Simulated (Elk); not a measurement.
## GdZn: spin-resolved bands and density of states

Wanted: the exchange-split electronic structure of GdZn.

Main program and level: Elk 11.2.3 (patched build); PBE with U = 6.00 eV on Gd f; all-electron APW+lo, Dirac cores, scalar-relativistic bands.

The database entry behind the starting cell differs from later determinations by our own check (about 0.4 % long), so it need not match the best structure at ambient conditions.

## (1) The starting structure

The structure is cubic, space group Pm-3m (No. 221). Conventional cell: a = 3.618 Å, b = 3.618 Å, c = 3.618 Å, α = 90.00°, β = 90.00°, γ = 90.00°. Nearest to Gd lie 8 Zn at 3.13 Å. Zn has 8 Gd at 3.13 Å nearest. Farther neighbours are not listed.

## (2) The magnetic state

Bands and densities of states are read from a converged potential, so the magnetic state comes first.

This is the lowest of the starts that converged (ferro +).

Moments are seeded by fields in the spheres (the last three columns under atoms), set against the wanted direction and reduced each loop.

File elk.in:

```
tasks
  0
  33
  73

xctype
  20

rgkmax
  7.0

nempty
  12

swidth
  0.001837

reducebf
  0.6

epsengy
  1e-05

maxscl
  100

lmaxi
  3

lmaxo
  10

lmaxapw
  10

spinpol
  .true.

sppath
  './'

avec
  6.83702911890 0.00000000000 0.00000000000
  0.00000000000 6.83702911890 0.00000000000
  0.00000000000 0.00000000000 6.83702911890

atoms
  2
  'Gd.in'
  1
  0.0000000000 0.0000000000 0.0000000000   0.000000 0.000000 -0.500000
  'Zn.in'
  1
  0.5000000000 0.5000000000 0.5000000000   0.000000 0.000000 0.000000

ngridk
  8 8 8

dft+u
  1 1
  1 3 0.220496 0.000000

plot3d
  0 0 0
  1 0 0
  0 1 0
  0 0 1
  19 19 19
```

Run with:

```bash
OMP_NUM_THREADS=8 elk
```

Numbers of over 12 decimals in the logs are rounded to 6 here.

The log of the run:

```text
Warning(linengy): could not find 1 linearisation energies in s.c. loop 7
Warning(linengy): could not find 1 linearisation energies in s.c. loop 10
Warning(linengy): could not find 1 linearisation energies in s.c. loop 11

--- INFO.OUT ---
┌─────────────────────────┐
│ Elk code version 11.2.3 │
└─────────────────────────┘

All units are atomic (Hartree, Bohr, etc.)

┌─────────────────────────────────────────────────┐
│ Ground-state run starting from atomic densities │
└─────────────────────────────────────────────────┘

Lattice vectors :
   6.837029119       0.000000000       0.000000000
   0.000000000       6.837029119       0.000000000
   0.000000000       0.000000000       6.837029119

Species : 1 (Gd)
 parameters loaded from : Gd.in
 name : gadolinium
 nuclear charge    :   -64.00000000
 electronic charge :    64.00000000
 atomic mass :    286649.2145
 muffin-tin radius :    2.800000000
 number of radial points in muffin-tin :   1393
 inner part over the whole radius :   0.9992705866E-02
 number on inner part of muffin-tin    :    998
 approximate nuclear radius :   0.9600684756E-04
 number of mesh points to nuclear radius :    511
 atomic positions (lattice), magnetic fields (Cartesian) :
  1 :   0.00000000  0.00000000  0.00000000    0.00000000  0.00000000 -0.50000000

Species : 2 (Zn)
 parameters loaded from : Zn.in
 name : zinc
 nuclear charge    :   -30.00000000
 electronic charge :    30.00000000
 atomic mass :    119233.3130
 muffin-tin radius :    2.400000000
 number of radial points in muffin-tin :    993
 inner part over the whole radius :   0.9843840322E-02
 number on inner part of muffin-tin    :    701
 approximate nuclear radius :   0.7484757725E-04
 number of mesh points to nuclear radius :    337
 atomic positions (lattice), magnetic fields (Cartesian) :
  1 :   0.50000000  0.50000000  0.50000000    0.00000000  0.00000000  0.00000000

Total number of atoms per unit cell :    2
Total muffin-tin volume :    149.8581584
 ratio of muffin-tin to unit cell volume :   0.4688977000

Spin treatment :
 spin-polarised
 global magnetic field (Cartesian) :    0.000000000       0.000000000       0.000000000
 collinear magnetisation in z-direction

Number of Bravais lattice symmetries :   48
Number of crystal symmetries         :   48
Crystal has inversion symmetry
Real symmetric eigensolver will be used

k-point grid :      8     8     8
k-point offset :    0.000000000       0.000000000       0.000000000
k-point set is reduced with full crystal symmetry group
Total number of k-points :       35

Muffin-tin radius times maximum |G+k| :    7.000000000
 using average radius
Maximum |G+k| for APW functions       :    2.692307692
Maximum (1/2)|G+k|²                   :    3.624260355
Maximum |G| for potential and density :    12.00000000
Constant for pseudocharge density :    8
 order of it for each species :   15  15
 order of it for pair densities of each species (exact exchange by exxq0 0: 19) :   11   8
Radial integration step length :    1

G-vector grid sizes :     27    27    27
Number of G-vectors :     9315

Maximum angular momentum used for
 APW functions            :   10
 outer part of muffin-tin :   10
 inner part of muffin-tin :    3

Number of empty states         :     24
Total number of valence states :     86
Total number of core states    :     58

Third-order local-orbitals added for an l without core states : T
Total number of local-orbitals :     56

Exchange-correlation functional :     20     0     0
 Perdew-Burke-Ernzerhof, Phys. Rev. Lett. 77, 3865 (1996)
 gradient requirement :    1
 generalised gradient approximation (GGA)

DFT+U calculation
 fully localised limit (FLL)
 see Phys. Rev. B 52, R5467 (1995)
 species : 1 (Gd), l = 3, U =   0.22049600, J =   0.00000000

Smearing type :    3
 Fermi-Dirac
Smearing width :   0.1837000000E-02
Effective electronic temperature (K) :    580.0787206

Mixing type :    3
 Broyden mixing, J. Phys. A: Math. Gen. 17, L317 (1984)

Kohn-Sham potential initialised from atomic data

┌──────────────────────────────┐
│ Self-consistent loop started │
└──────────────────────────────┘

┌─────────────────┐
│ Loop number : 1 │
└─────────────────┘

Energies :
 Fermi                       :     0.122301
 sum of occupied eigenvalues :     -7984.2851763800
 electron kinetic            :      14139.760489097
 core electron kinetic       :      13704.823649655
 Coulomb                     :     -26894.134489336
 Coulomb potential           :     -21665.004284071
 nuclear-nuclear             :     -1261.8472171467
 electron-nuclear            :     -29626.645580402
 Hartree                     :      3994.3583082130
 Madelung                    :     -16061.632347300
 xc potential                :     -458.52831163590
 xc effective B-field        :    -0.525389
 external B-field            :      0.000000
 exchange                    :     -317.56845938619
 correlation                 :     -5.108599
 DFT+U                       :     0.772558
 electron entropic           :    -0.28992197923118E-02
 total energy                :     -13076.281399572
 (external B-field energy excluded from total)

Density of states at Fermi energy :    237.8896732
 (states/Hartree/unit cell)

Estimated indirect band gap :   0.6306281754E-03
 from k-point 21 to k-point 12
Estimated direct band gap   :   0.1634210040E-02
 at k-point 26

Charges :
 core                        :    58.00000000
 valence                     :    36.00000000
 interstitial                :    2.855586818
 muffin-tins (core leakage)
  species : 1 (Gd)
   atom 1                    :    62.50449687     (  0.9827354518E-05)
  species : 2 (Zn)
   atom 1                    :    28.63991632     (  0.8487398378E-04)
 total in muffin-tins        :    91.14441318
 total calculated charge     :    93.99990420
 total charge                :    94.00000000
 error                       :   0.9579866742E-04

Moments :
 interstitial                :   0.8215365085E-01
 muffin-tins
  species : 1 (Gd)
   atom 1                    :    6.250495074
  species : 2 (Zn)
   atom 1                    :  -0.1371639031E-01
 total in muffin-tins        :    6.236778684
 total moment                :    6.318932335

[... earlier loops left out ...]

┌──────────────────┐
│ Loop number : 40 │
└──────────────────┘

Energies :
 Fermi                       :     0.234339
 sum of occupied eigenvalues :     -7978.4277647367
 electron kinetic            :      14129.578574354
 core electron kinetic       :      13705.349005292
 Coulomb                     :     -26884.984822860
 Coulomb potential           :     -21687.579440683
 nuclear-nuclear             :     -1261.8472171467
 electron-nuclear            :     -29585.768178044
 Hartree                     :      3962.6305723307
 Madelung                    :     -16041.195102518
 xc potential                :     -419.72038403376
 xc effective B-field        :    -0.706514
 external B-field            :      0.000000
 exchange                    :     -316.93977297421
 correlation                 :     -5.091493
 DFT+U                       :     0.764760
 electron entropic           :    -0.51427057519399E-03
 total energy                :     -13076.673269182
 (external B-field energy excluded from total)

Density of states at Fermi energy :    47.59811824
 (states/Hartree/unit cell)

Estimated indirect band gap :   0.6064543179E-03
 from k-point 18 to k-point 11
Estimated direct band gap   :   0.4092464134E-02
 at k-point 25

Charges :
 core                        :    58.00000000
 valence                     :    36.00000000
 interstitial                :    3.102996563
 muffin-tins (core leakage)
  species : 1 (Gd)
   atom 1                    :    61.99740771     (  0.9659453944E-05)
  species : 2 (Zn)
   atom 1                    :    28.89959573     (  0.8008050408E-04)
 total in muffin-tins        :    90.89700344
 total calculated charge     :    93.99991062
 total charge                :    94.00000000
 error                       :   0.8937900765E-04

Moments :
 interstitial                :  -0.3734839440
 muffin-tins
  species : 1 (Gd)
   atom 1                    :   -7.342234716
  species : 2 (Zn)
   atom 1                    :  -0.2443831140E-01
 total in muffin-tins        :   -7.366673028
 total moment                :   -7.740156972

┌──────────────────────────────┐
│ Self-consistent loop stopped │
└──────────────────────────────┘

Wrote STATE.OUT
```

It took 7.3 min on 8 threads of Intel Xeon at 2.70GHz, shared host; peak memory 1.1 GiB.

Numbers from this step:

```yaml
density_of_states_at_the_fermi_level: 1.749 states/eV/cell
moment_between_the_spheres: -0.3735 μB
magnetization: -7.740 μB
final_state: ferromagnetic
largest_moment: 7.342 μB
```

The seeded moments ended reversed as a whole, which leaves the pattern as it was.

## (3) Bands and density of states

The potential is kept. Point names follow a standard table for this cell's lattice and can differ from other conventions. The density of states is interpolated from the levels on the mesh (so its value at the Fermi level can differ from the smeared one of the ground-state run), and the bands are solved anew along a path of special points.

Changes to elk.in since step 2:

```diff
@@ -1,5 +1,5 @@
 tasks
-  0
-  33
-  73
+  10
+  20
+  15
 
@@ -50,3 +50,3 @@
   1
-  0.0000000000 0.0000000000 0.0000000000   0.000000 0.000000 -0.500000
+  0.0000000000 0.0000000000 0.0000000000   0.000000 0.000000 -0.000500
   'Zn.in'
@@ -62,7 +62,14 @@
 
-plot3d
-  0 0 0
-  1 0 0
-  0 1 0
-  0 0 1
-  19 19 19
+wplot
+  300 60 1
+  -0.35000 0.25000
+
+plot1d
+  7 84
+  0.00000000 0.00000000 0.00000000
+  0.00000000 0.50000000 0.00000000
+  0.50000000 0.50000000 0.00000000
+  0.00000000 0.00000000 0.00000000
+  0.50000000 0.50000000 0.50000000
+  0.00000000 0.50000000 0.00000000
+  0.50000000 0.50000000 0.50000000
```

Run with:

```bash
OMP_NUM_THREADS=8 elk
```

The log of the run:

```text
┌─────────────────────────────────┐
│ Elk code version 11.2.3 started │
└─────────────────────────────────┘

Info(readinput): the functional depends on the density's gradient
 muffin-tin radial points multiplied by    2.00000
 (not where nrmtscf is given)

┌───────────────────┐
│ Current task : 10 │
└───────────────────┘

Info(writedos):
 Total density of states written to TDOS.OUT

 Partial density of states written to PDOS_Sss_Aaaaa.OUT
 for all species and atoms

 Spin-quantisation axis :    0.000000000       0.000000000       1.000000000

 Eigenvalues of a random matrix symmetrised with the site
 symmetries in the Yₗₘ basis written to ELMIREP.OUT for all
 species and atoms. Degenerate eigenvalues correspond to
 irreducible representations of each site symmetry group

 Interstitial density of states written to IDOS.OUT

 Fermi energy is at zero in plots

 DOS units are states/Hartree/unit cell

┌───────────────────┐
│ Current task : 20 │
└───────────────────┘

Info(bandstr):
 Band structure plot written to BAND.OUT

 Fermi energy is at zero in plot

 Vertex location lines written to BANDLINES.OUT

┌───────────────────┐
│ Current task : 15 │
└───────────────────┘

Info(writelsj):
 muffin-tin L, S and J expectation values written to LSJ.OUT

┌──────────────────┐
│ Elk code stopped │
└──────────────────┘
```

Elapsed: 56 s, on 8 threads; peak memory 1.4 GiB; 6.6 min of CPU time.

The electronic bands at the labelled points (eV, zero at the Fermi level; # counts the bands kept):

```csv
point,up #6,up #7,up #8,up #9,down #14,down #15,down #16,down #17
Γ,-6.63,0.60,0.60,2.73,-0.58,-0.58,4.09,4.09
0.45 of the way,-5.85,-0.03,0.81,2.56,-0.90,-0.41,2.15,2.15
X,-3.65,-2.88,1.16,1.91,-3.62,-0.16,1.08,1.08
0.55 of the way,-3.76,-1.55,0.89,1.76,-2.29,0.32,0.53,1.76
M,-3.83,0.42,0.42,0.83,-0.33,-0.09,-0.09,2.48
halfway,-4.93,-0.31,0.59,1.94,-1.06,-0.27,0.90,2.05
Γ,-6.63,0.60,0.60,2.73,-0.58,-0.58,4.09,4.09
halfway,-4.38,0.23,0.23,1.20,-0.47,-0.47,0.63,1.73
R,-1.58,-1.58,-1.58,-0.76,-2.17,-2.17,-0.64,5.24
halfway,-3.50,-1.15,-0.23,2.48,-1.82,-0.85,1.40,2.07
X,-3.65,-2.88,1.16,1.91,-3.62,-0.16,1.08,1.08
0.53 of the way,-3.44,-1.06,-0.39,2.46,-1.72,-1.00,1.60,2.02
R,-1.58,-1.58,-1.58,-0.76,-2.17,-2.17,-0.64,5.24
```

The density of states has structure finer than the step of the table below, so its rows give means over 0.5 eV, whole bins alone (the curve runs from -9.52 to 6.75 eV). Peaks (eV: height): up -6.80: 25.0, 2.94: 17.1; down -8.27: 42.9, -6.80: 23.9; Gd1 f up 2.94: 16.4; Gd1 f down -8.27: 42.5; Zn2 d up -6.80: 24.0.

The density of states by energy, zero at the Fermi level; means over each step; values in states/eV/cell:

```
energy (eV)      up   down  Gd1 f up  Gd1 f down  Zn2 d up  Zn2 d down
       -9.0       0      0         0           0         0           0
       -8.5       0   8.99         0        8.90         0      0.0264
       -8.0       0   5.01         0        4.96         0      0.0122
       -7.5       0      0         0           0         0           0
       -7.0    7.76   8.07   0.00345      0.0407      7.46        7.66
       -6.5    2.26   2.02    7.1e-4     0.00821      2.18        1.89
       -6.0  0.0798  0.128         0      2.0e-4    9.1e-4     0.00750
       -5.5   0.131  0.177    7.7e-5      3.4e-4   0.00176     0.00509
       -5.0   0.187  0.260    1.8e-4      6.7e-4   0.00272     0.00657
       -4.5   0.292  0.480    5.1e-4     0.00165   0.00478      0.0135
       -4.0   0.711  0.658   0.00192     0.00259    0.0168      0.0211
       -3.5   0.438  0.160   0.00180      9.2e-4   0.00933     0.00233
       -3.0   0.107  0.111    8.4e-4      4.2e-4   0.00101     0.00107
       -2.5  0.0660  0.163    3.6e-4      4.4e-4    4.0e-4     0.00284
       -2.0   0.118  0.401    4.3e-4     0.00131   0.00133     0.00722
       -1.5   0.291  0.993   0.00161     0.00423   0.00389      0.0183
       -1.0   0.851  0.608   0.00789     0.00273    0.0115      0.0144
       -0.5   0.705  0.906    0.0101     0.00331    0.0117      0.0250
        0.0   0.564  0.871    0.0120     0.00353    0.0115      0.0151
        0.5   0.909  0.385    0.0226     0.00203    0.0225     0.00830
        1.0   0.579   1.15    0.0173     0.00881    0.0124      0.0205
        1.5   0.418   1.01    0.0469     0.00810   0.00817      0.0166
        2.0    1.63  0.844     0.271     0.00617    0.0208      0.0161
        2.5    2.81  0.935      1.71     0.00890    0.0170      0.0291
        3.0    11.0   1.05      10.3     0.00774    0.0252      0.0388
        3.5    1.72  0.510      1.01     0.00408    0.0217      0.0143
        4.0    1.29  0.393     0.223     0.00444    0.0434      0.0128
        4.5   0.677  0.501    0.0620      0.0103    0.0233     0.00910
        5.0   0.589  0.925    0.0378      0.0163    0.0182     0.00867
        5.5   0.414  0.559    0.0289     0.00665    0.0107     0.00504
        6.0   0.516  0.981    0.0366      0.0132   0.00775      0.0157
```

## (4) Outcome

* state: ferromagnetic
* largest moment: 7.34 μB

In words: Right at the Fermi level (the table gives means over its steps) the density of states is 0.59 states/eV a cell for spin up and 0.89 for spin down. Within the window shown, the centres of the Gd1 f states of the two spins lie 11 eV apart, a rough measure of the splitting of the spins, to which the U adds. The state is the lowest of the starts that converged. These are Kohn–Sham levels without spin–orbit coupling. The f shell is half filled, so the spin-only picture is fair. A linearisation energy was not found in some loops, which can move the energies.

[Logs and program files are shortened in this print: banners, set-up blocks, solver, clock and traceback lines can be left out without a mark of their own.]

[Logs are printed without paths, hosts, clocks, repeated set-up lines and the standing remarks that a program may print on its own settings, such as how far it seeks lower states.]

[Hosts, paths, dates, database ids (printed as entryN), source tags and the programs' standing remarks are cut or masked in the printed files.]

[Where a cell is said to come from a database of computed structures, the database is the Materials Project.]
